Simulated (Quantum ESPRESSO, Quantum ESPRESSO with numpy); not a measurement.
## WO3: Seebeck coefficient, 300 K against p-type doping, fitted and tested on a withheld row

System: WO3, 1 W and 3 O in the cell, space group Pm-3m. Cell as run: a = 3.796, b = 3.796, c = 3.796 Å, angles 90.0, 90.0, 90.0°, 4 atoms. From the study “Carriers in WO3”.

Method: DFT PBEsol, scalar-relativistic, plane waves, PseudoDojo stringent norm-conserving pseudopotentials (Quantum ESPRESSO 7.5). Settings shared by all rows: cutoff 92 Ry. The valence top is 3-fold degenerate, so holes have several branches whose masses depend on direction. Spin–orbit coupling, left out here, would split a branch off, which lowers the hole density of states and the p-type Seebeck coefficient. Semilocal functionals usually give gaps that are too small, and light masses that are too light along with them. Spin–orbit coupling is left out, which can shift and split bands of the heavier elements.

Mean of the diagonal.

Computed values, one withheld:

| p-type doping (cm⁻³) | Seebeck coefficient, 300 K (μV/K) |
| --- | --- |
| 1.000e17 | 958.4 |
| 1.000e18 | 768.1 |
| 3.000e18 | 673.5 |
| 1.000e19 | 569.8 |
| 3.000e19 | ? |
| 1.000e20 | 371.4 |
| 3.000e20 | 277.0 |
| 1.000e21 | 174.4 |

Q: Choose a law, fit it, and give the withheld Seebeck coefficient, 300 K (p-type doping = 3.000e19 cm⁻³).

**Law.** For a non-degenerate semiconductor the Seebeck coefficient moves by (k/e) ln 10 = 198 μV/K for each decade of carriers, a straight line in log10 n. Only rows with |S| over 200 μV/K (a picked bound, near the onset of degeneracy) and past any maximum of |S| are used. In symbols, S = c0 + c1 log10 n, with Seebeck coefficient, 300 K in μV/K.

**Fit.** Least squares on 6 rows: the means are 18.8257 for log10 n and 603.033 for the value; the sums about the means are Sxx = 8.27271 and Sxy = -1625.84. So c1 = Sxy/Sxx = -196.53 and c0 = 603.033 − c1 × 18.8257 = 4302.85.

| p-type doping (cm⁻³) | log10 n | computed | fit | computed − fit |
| --- | --- | --- | --- | --- |
| 1.000e17 | 17 | 958.4 | 961.84 | -3.44 |
| 1.000e18 | 18 | 768.1 | 765.31 | 2.79 |
| 3.000e18 | 18.477 | 673.5 | 671.57 | 1.93 |
| 1.000e19 | 19 | 569.8 | 568.78 | 1.02 |
| 1.000e20 | 20 | 371.4 | 372.25 | -0.85 |
| 3.000e20 | 20.477 | 277.0 | 278.51 | -1.51 |

The slope is -197 μV/K a decade, 99 % of the non-degenerate 198.

**Prediction.** At p-type doping = 3.000e19 cm⁻³, log10 n = 19.477, so the law predicts 475.04 μV/K. The computed value is 475.1 μV/K, within one unit of its last digit of the prediction. The row lies between fitted rows, so this is an interpolation. The miss is of the size of the rounding of the printed values.

Measured cost of this study's runs, whether or not they are used above (Quantum ESPRESSO's pw.x, PBEsol, WO3, 4 atoms, cutoff 92 Ry), all on 4 MPI ranks of Arm Neoverse V2, shared host:

| run | k-mesh | dense mesh | runs | wall time |
| --- | --- | --- | --- | --- |
| SCF | 6×6×6 | – | 1 | 8.4 s |
| cell relaxation | 8×8×8 | – | 1 | 88 s |
| SCF | 8×8×8 | – | 1 | 29 s |
| states at fixed density | 16×16×16 | 16×16×16 | 1 | 46 s |
| bands at fixed density | – | – | 2 | 15 to 33 s each |

Each time is that of one step. Some steps read the files of earlier runs, which need not all be listed here.

[Hosts, paths, dates, database ids (printed as entryN), source tags and the programs' standing remarks are cut or masked in the printed files.]
